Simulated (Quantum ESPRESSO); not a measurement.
# Angle-resolved view of monolayer H-NiS2, part 2 of 8

How far below the vacuum do the levels of monolayer H-NiS2 lie, and where along the normal do they sit?

Quantum ESPRESSO 7.5; DFT, PBEsol, plane waves, ultrasoft GBRV pseudopotentials, scalar-relativistic.

So far. Step 2 (The crystal that the slab is cut from): At this lattice the functional leaves a pressure of -4.8 GPa, which narrows the bands against the functional's own equilibrium. The starting moments died away, so the state found is non-magnetic.

## (3) Relaxing the atoms

System of this step: NiS2. The cell holds 3 atoms: 2 S and 1 Ni. Its edges and angles: a = 3.516 Å, b = 3.516 Å, c = 17.143 Å, α = 90.0°, β = 90.0°, γ = 120.0°. It derives from NiS2. How the cell was made: sheets cut from a layered crystal; 1 sheet. Regions: L1, 1 atom (1 S); L2, 1 atom (1 Ni); L3, 1 atom (1 S). Vacuum lies along c.

Levels and vacuum steps follow bond lengths, so the atoms are relaxed first. A dispersion term is on.

relax.in reads:

```
&control
  calculation = 'vc-relax'
  prefix = 'pes'
  outdir = './tmp'
  pseudo_dir = './pp'
  tprnfor = .true.
  nstep = 45
  forc_conv_thr = 0.00117
/
&system
  ibrav = 0
  nat = 3
  ntyp = 2
  ecutwfc = 40.0
  ecutrho = 200.0
  occupations = 'smearing'
  nbnd = 24
  smearing = 'fd'
  degauss = 0.00367
  nspin = 2
  starting_magnetization(2) = 0.056
  vdw_corr = 'dft-d3'
  dftd3_version = 4
/
&electrons
  conv_thr = 3e-09
  mixing_beta = 0.3
  electron_maxstep = 120
  mixing_mode = 'local-TF'
/
&ions
/
&cell
  cell_dofree = '2Dxy'
/
ATOMIC_SPECIES
S 32.0600 s_pbesol_v1.4.uspp.F.UPF
Ni 58.6934 ni_pbesol_v1.4.uspp.F.UPF
CELL_PARAMETERS angstrom
 3.516258106 0.000000000 0.000000000
 -1.758129053 3.045168846 0.000000000
 0.000000000 0.000000000 17.143441105
ATOMIC_POSITIONS crystal
S 0.666666667 0.333333333 0.562514903
Ni 0.333333333 0.666666667 0.500000000
S 0.666666667 0.333333333 0.437485097
K_POINTS automatic
12 12 1 0 0 0
```

Started as:

```bash
$ OMP_NUM_THREADS=1 mpirun -n 8 pw.x -nk 8 -in relax.in > relax.out
```

The log of the run:

```text
[banner, memory and clock lines left out]
Program PWSCF v.7.5 starts

          URL

     Message from routine setup:
     using ibrav=0 with symmetry is DISCOURAGED, use correct ibrav instead

     G-vector sticks info

     bravais-lattice index     =            0
     lattice parameter (alat)  =       6.6448  a.u.
     unit-cell volume          =    1238.7587 (a.u.)^3
     number of atoms/cell      =            3
     number of atomic types    =            2
     number of electrons       =        30.00
     number of Kohn-Sham states=           24
     kinetic-energy cutoff     =      40.0000  Ry
     charge density cutoff     =     200.0000  Ry
     scf convergence threshold =      3.0E-09
     mixing beta               =       0.3000
     number of iterations used =            8  local-TF  mixing
     energy convergence thresh.=      1.0E-04
     force convergence thresh. =      1.2E-03
     press convergence thresh. =      5.0E-01
     Exchange-correlation= SLA  PW   PSX  PSC
                           (   1   4  10   8   0   0   0)
     nstep                     =           45

     celldm(1)=   6.644765  celldm(2)=   0.000000  celldm(3)=   0.000000
     celldm(4)=   0.000000  celldm(5)=   0.000000  celldm(6)=   0.000000

     crystal axes: (cart. coord. in units of alat)
               a(1) = (   1.000000   0.000000   0.000000 )
               a(2) = (  -0.500000   0.866025   0.000000 )
               a(3) = (   0.000000   0.000000   4.875479 )

     reciprocal axes: (cart. coord. in units 2 pi/alat)
               b(1) = (  1.000000  0.577350 -0.000000 )
               b(2) = (  0.000000  1.154701  0.000000 )
               b(3) = (  0.000000 -0.000000  0.205108 )

     PseudoPot. # 1 for S  read from file:
     ./pp/s_pbesol_v1.4.uspp.F.UPF
     Pseudo is Ultrasoft + core correction, Zval =  6.0
     Generated by new atomic code, or converted to UPF format
     Using radial grid of  907 points,  6 beta functions with:
                l(1) =   0
                l(2) =   0
                l(3) =   1
                l(4) =   1
                l(5) =   2
                l(6) =   2
     Q(r) pseudized with  8 coefficients,  rinner =    1.300   1.300   1.300
                                                       1.300   1.300

     PseudoPot. # 2 for Ni read from file:
     ./pp/ni_pbesol_v1.4.uspp.F.UPF
     Pseudo is Ultrasoft + core correction, Zval = 18.0
     Generated by new atomic code, or converted to UPF format
     Using radial grid of  865 points,  6 beta functions with:
                l(1) =   0
                l(2) =   0
                l(3) =   1
                l(4) =   1
                l(5) =   2
                l(6) =   2
     Q(r) pseudized with 10 coefficients,  rinner =    0.980   0.980   0.980
                                                       0.980   0.980

     atomic species   valence    mass     pseudopotential
     S                 6.00    32.06000     S ( 1.00)
     Ni               18.00    58.69340     Ni( 1.00)

     Starting magnetic structure
     atomic species   magnetization
     S               0.000
     Ni              0.056

     12 Sym. Ops. (no inversion) found

   Cartesian axes

     site n.     atom                  positions (alat units)
         1        S      tau(   1) = (   0.5000000   0.2886751   2.7425294  )
         2        Ni     tau(   2) = (  -0.0000000   0.5773503   2.4377393  )
         3        S      tau(   3) = (   0.5000000   0.2886751   2.1329492  )

     DFT-D3 Dispersion Correction (3-body terms):
       Reference C6 values for interpolation:

         atom   Coordination number   C6
         S          0.000           268.01
         S          0.995           261.99
         S          1.990           251.62
         Ni         0.000          1149.49
         Ni         1.794           356.66
         Ni         6.546           257.56
         Ni         6.292           283.75

       Values used:

         atom   Coordination number  R0_AB[au]  C6      C8
         S          3.991            3.128    251.62  12327.25
         Ni         5.748            3.162    278.13  23305.34
         S          3.991            3.128    251.62  12327.25

         Molecular C6 ( Ry / a.u.^6 ) =      2329.56

     number of k points=    19  Fermi-Dirac smearing, width (Ry)=  0.0037
                       cart. coord. in units 2pi/alat
        k(    1) = (   0.0000000   0.0000000   0.0000000), wk =   0.0069444
        k(    2) = (   0.0000000   0.0962250   0.0000000), wk =   0.0416667
        k(    3) = (   0.0000000   0.1924501   0.0000000), wk =   0.0416667
        k(    4) = (   0.0000000   0.2886751   0.0000000), wk =   0.0416667
        k(    5) = (   0.0000000   0.3849002   0.0000000), wk =   0.0416667
        k(    6) = (   0.0000000   0.4811252   0.0000000), wk =   0.0416667
        k(    7) = (   0.0000000  -0.5773503   0.0000000), wk =   0.0208333
        k(    8) = (   0.0833333   0.1443376   0.0000000), wk =   0.0416667
        k(    9) = (   0.0833333   0.2405626   0.0000000), wk =   0.0833333
        k(   10) = (   0.0833333   0.3367877   0.0000000), wk =   0.0833333
        k(   11) = (   0.0833333   0.4330127   0.0000000), wk =   0.0833333
        k(   12) = (   0.0833333   0.5292377   0.0000000), wk =   0.0833333
        k(   13) = (   0.1666667   0.2886751   0.0000000), wk =   0.0416667
        k(   14) = (   0.1666667   0.3849002   0.0000000), wk =   0.0833333
        k(   15) = (   0.1666667   0.4811252   0.0000000), wk =   0.0833333
        k(   16) = (   0.1666667   0.5773503   0.0000000), wk =   0.0416667
        k(   17) = (   0.2500000   0.4330127   0.0000000), wk =   0.0416667
        k(   18) = (   0.2500000   0.5292377   0.0000000), wk =   0.0833333
        k(   19) = (   0.3333333   0.5773503   0.0000000), wk =   0.0138889

     Dense  grid:    59107 G-vectors     FFT dimensions: (  30,  30, 150)

     Smooth grid:    42485 G-vectors     FFT dimensions: (  27,  27, 135)

     Check: negative core charge=   -0.000004
     Generating pointlists ...
     new r_m :   0.2515 (alat units)  1.6708 (a.u.) for type    1
     new r_m :   0.2693 (alat units)  1.7895 (a.u.) for type    2

     Initial potential from superposition of free atoms

     starting charge      27.9999, renormalised to      30.0000

     negative rho (up, down):  5.216E-04 4.601E-04
     Starting wfcs are   21 randomized atomic wfcs +    3 random wfcs

     per-process dynamical memory:    75.4 Mb

     Self-consistent Calculation

     iteration #  1     ecut=    40.00 Ry     beta= 0.30
[...]
the Fermi energy is     0.0185 ev

!    total energy              =    -391.16462107 Ry
[...]
smearing contrib. (-TS)   =      -0.00079051 Ry
     internal energy E=F+TS    =    -391.16383056 Ry

     The total energy is F=E-TS. E is the sum of the following terms:
     one-electron contribution =   -1448.46032735 Ry
     hartree contribution      =     726.10208811 Ry
     xc contribution           =     -51.98826965 Ry
     ewald contribution        =     383.21819837 Ry
     DFT-D3 Dispersion         =      -0.03552005 Ry

[...]
convergence has been achieved in  12 iterations

[...]
Forces acting on atoms (cartesian axes, Ry/au):

     atom    1 type  1   force =    -0.00000000   -0.00000000    0.00602574
     atom    2 type  2   force =     0.00000000    0.00000000    0.00000000
     atom    3 type  1   force =     0.00000000    0.00000000   -0.00602574

     Total force =     0.008522     Total SCF correction =     0.000012

     Computing stress (Cartesian axis) and pressure

[...]
total   stress  (Ry/bohr**3)                   (kbar)     P=        0.57
   0.00000600   0.00000000   0.00000000            0.88        0.00        0.00
  -0.00000000   0.00000600   0.00000000           -0.00        0.88        0.00
   0.00000000   0.00000000  -0.00000038            0.00        0.00       -0.06

     Energy error            =      3.4E-04 Ry
     Gradient error          =      6.0E-03 Ry/Bohr
     Cell gradient error     =      8.8E-01 kbar

     number of scf cycles    =   7
     number of bfgs steps    =   6

     enthalpy           old  =    -391.1642780452 Ry
     enthalpy           new  =    -391.1646210684 Ry

     CASE: enthalpy          _new < enthalpy          _old

     new trust radius        =       0.0230238504 bohr
     new conv_thr            =       0.0000000001 Ry

     new unit-cell volume =   1162.40760 a.u.^3 (   172.25104 Ang^3 )
     density =      1.18395 g/cm^3

CELL_PARAMETERS (angstrom)
   3.406172235  -0.000000000   0.000000000
  -1.703086118   2.949831685   0.000000000
   0.000000000   0.000000000  17.143441105

ATOMIC_POSITIONS (crystal)
S                0.6666666670        0.3333333330        0.5632180272
Ni               0.3333333330        0.6666666670        0.5000000000
S                0.6666666670        0.3333333330        0.4367819728

     XML data file
     NEW-OLD atomic charge density approx. for the potential
     New effective cutoffs (rho, wfc):  212.50   42.62

     Check: negative core charge=   -0.000004

[...]
Generating pointlists ...

     per-process dynamical memory:    99.4 Mb

     Self-consistent Calculation

[...]
total energy              =    -391.16475764 Ry
     estimated scf accuracy    <       0.00000888 Ry

     total magnetization       =     0.00 Bohr mag/cell
     absolute magnetization    =     0.00 Bohr mag/cell

     iteration #  5     ecut=    40.00 Ry     beta= 0.30
     Davidson diagonalization with overlap
     ethr =  2.96E-08,  avg # of iterations =  1.4

     negative rho (up, down):  6.181E-04 6.181E-04

     total energy              =    -391.16475797 Ry
     estimated scf accuracy    <       0.00000342 Ry

     total magnetization       =     0.00 Bohr mag/cell
     absolute magnetization    =     0.00 Bohr mag/cell

     iteration #  6     ecut=    40.00 Ry     beta= 0.30
     Davidson diagonalization with overlap
     ethr =  1.14E-08,  avg # of iterations =  1.7

     negative rho (up, down):  5.873E-04 5.873E-04

     total energy              =    -391.16475803 Ry
     estimated scf accuracy    <       0.00000081 Ry

     total magnetization       =     0.00 Bohr mag/cell
     absolute magnetization    =     0.00 Bohr mag/cell

     iteration #  7     ecut=    40.00 Ry     beta= 0.30
     Davidson diagonalization with overlap
     ethr =  2.69E-09,  avg # of iterations =  1.2

     negative rho (up, down):  4.870E-04 4.870E-04

     total energy              =    -391.16475747 Ry
     estimated scf accuracy    <       0.00000050 Ry

     total magnetization       =     0.00 Bohr mag/cell
     absolute magnetization    =     0.00 Bohr mag/cell

     iteration #  8     ecut=    40.00 Ry     beta= 0.30
     Davidson diagonalization with overlap
     ethr =  1.68E-09,  avg # of iterations =  1.9

     negative rho (up, down):  4.737E-04 4.737E-04

     total energy              =    -391.16475749 Ry
     estimated scf accuracy    <       0.00000009 Ry

     total magnetization       =     0.00 Bohr mag/cell
     absolute magnetization    =     0.00 Bohr mag/cell

     iteration #  9     ecut=    40.00 Ry     beta= 0.30
     Davidson diagonalization with overlap
     ethr =  3.09E-10,  avg # of iterations =  1.9

     negative rho (up, down):  4.356E-04 4.356E-04

     total energy              =    -391.16475738 Ry
     estimated scf accuracy    <       0.00000004 Ry

     total magnetization       =     0.00 Bohr mag/cell
     absolute magnetization    =     0.00 Bohr mag/cell

     iteration # 10     ecut=    40.00 Ry     beta= 0.30
     Davidson diagonalization with overlap
     ethr =  1.27E-10,  avg # of iterations =  1.7

     negative rho (up, down):  4.329E-04 4.329E-04

     total energy              =    -391.16475737 Ry
     estimated scf accuracy    <          2.1E-09 Ry

     total magnetization       =     0.00 Bohr mag/cell
     absolute magnetization    =     0.00 Bohr mag/cell

     iteration # 11     ecut=    40.00 Ry     beta= 0.30
     Davidson diagonalization with overlap
     ethr =  7.13E-12,  avg # of iterations =  4.1

     negative rho (up, down):  4.322E-04 4.322E-04

     total energy              =    -391.16475737 Ry
     estimated scf accuracy    <          3.3E-09 Ry

     total magnetization       =     0.00 Bohr mag/cell
     absolute magnetization    =     0.00 Bohr mag/cell

     iteration # 12     ecut=    40.00 Ry     beta= 0.30
     Davidson diagonalization with overlap
     ethr =  7.13E-12,  avg # of iterations =  1.9

     negative rho (up, down):  4.322E-04 4.322E-04

     Magnetic moment per site  (integrated on atomic sphere of radius R)
     atom   1 (R=0.246)  charge=  3.1602  magn= -0.0000
     atom   2 (R=0.265)  charge= 16.2921  magn=  0.0000
     atom   3 (R=0.246)  charge=  3.1602  magn= -0.0000

     End of self-consistent calculation

 ------ SPIN UP ------------

[...]
k =-0.0000-0.5960 0.0000 (  5298 PWs)   bands (ev):

[...]
------ SPIN DOWN ----------

[...]
k = 0.0000 0.3973 0.0000 (  5282 PWs)   bands (ev):

[...]
k = 0.0000 0.4967 0.0000 (  5294 PWs)   bands (ev):

[...]
k =-0.0000-0.5960 0.0000 (  5298 PWs)   bands (ev):

[...]
k = 0.0860 0.1490 0.0000 (  5307 PWs)   bands (ev):

[...]
k = 0.0860 0.2483 0.0000 (  5298 PWs)   bands (ev):

[...]
k = 0.0860 0.3477 0.0000 (  5280 PWs)   bands (ev):

[...]
-5.2131  -4.5545  -4.1433  -2.5668  -1.6879  -1.6288  -1.2167   0.4679
     1.1272   4.4298   4.6289   5.3439   5.4116   6.7342   7.2336   7.6971

          k = 0.0860 0.4470 0.0000 (  5293 PWs)   bands (ev):

  -103.7385 -64.6672 -64.1306 -64.1278 -16.4223 -12.3792  -7.6340  -5.9309
    -5.1310  -4.9225  -4.2749  -2.7460  -2.0957  -1.9560  -1.5004   0.5484
     1.5251   4.2963   4.8621   6.0348   6.1307   6.9812   7.1600   8.0124

          k = 0.0860 0.5463 0.0000 (  5293 PWs)   bands (ev):

  -103.7385 -64.6672 -64.1312 -64.1280 -16.2679 -12.2500  -7.9053  -5.8315
    -5.1571  -5.0771  -4.3495  -2.7580  -2.3765  -2.1058  -1.6689   0.5860
     1.7885   4.1777   4.8052   6.5802   7.0112   7.0563   7.7217   8.2296

          k = 0.1721 0.2980 0.0000 (  5273 PWs)   bands (ev):

  -103.7386 -64.6673 -64.1293 -64.1275 -16.7083 -12.6164
```

Wall time 3.6 min (8 MPI ranks of Arm Neoverse V2, shared host); 29 min of CPU time.

The steps of the relaxation:

```
step  energy less that of the first step (eV)  largest force (eV/Å)  volume (Å³)
   1                                   0.0000                0.5297       183.57
   2                                  -0.0213                0.2415       182.37
   3                                  -0.0338                0.0007       181.06
   4                                  -0.0432                0.2309       179.10
   5                                  -0.0491                0.3080       177.21
   6                                  -0.0552                0.2703       175.07
   7                                  -0.0598                0.1549       173.41
   8                                  -0.0617                0.0387       172.25
   9                                  -0.0618                0.0041       172.02
  10                                  -0.0618                0.0041       172.02
  11                                  -0.0411                0.0036       172.02
```

```
cell as run  before  after  change
      a (Å)   3.516  3.404  -3.2 %
      b (Å)   3.516  3.404  -3.2 %
```

The atoms that moved most (Å, along periodic axes as changes of fractional coordinates times the final cell, across vacuum about the mean position):

```
atom     dx     dy      dz  length
  S1  0.000  0.000   0.015   0.015
  S3  0.000  0.000  -0.015   0.015
```

Final coordinates:

```
CELL_PARAMETERS angstrom
3.40387 0.00000 0.00000
-1.70193 2.94783 0.00000
0.00000 0.00000 17.14344
ATOMIC_POSITIONS crystal
S 0.66667 0.33333 0.56341
Ni 0.33333 0.66667 0.50000
S 0.66667 0.33333 0.43659
```

Numbers from this step:

```yaml
free_energy: -5322.0471 eV
fermi_energy: -0.03433 eV
pressure: -0.343 GPa
```

The relaxation ends with a largest force of 0.0036 eV/Å.

(Part 2 of 8 ends here.)

[Logs are printed without paths, hosts, clocks, repeated set-up lines and the standing remarks that a program may print on its own settings, such as how far it seeks lower states.]

[Hosts, paths, dates, database ids (printed as entryN), source tags and the programs' standing remarks are cut or masked in the printed files.]

[Maps of the electrostatic potential energy from the unnamed code leave out the sawtooth potential of an applied field or a dipole correction, so their vacuum need not be flat; work functions include it.]
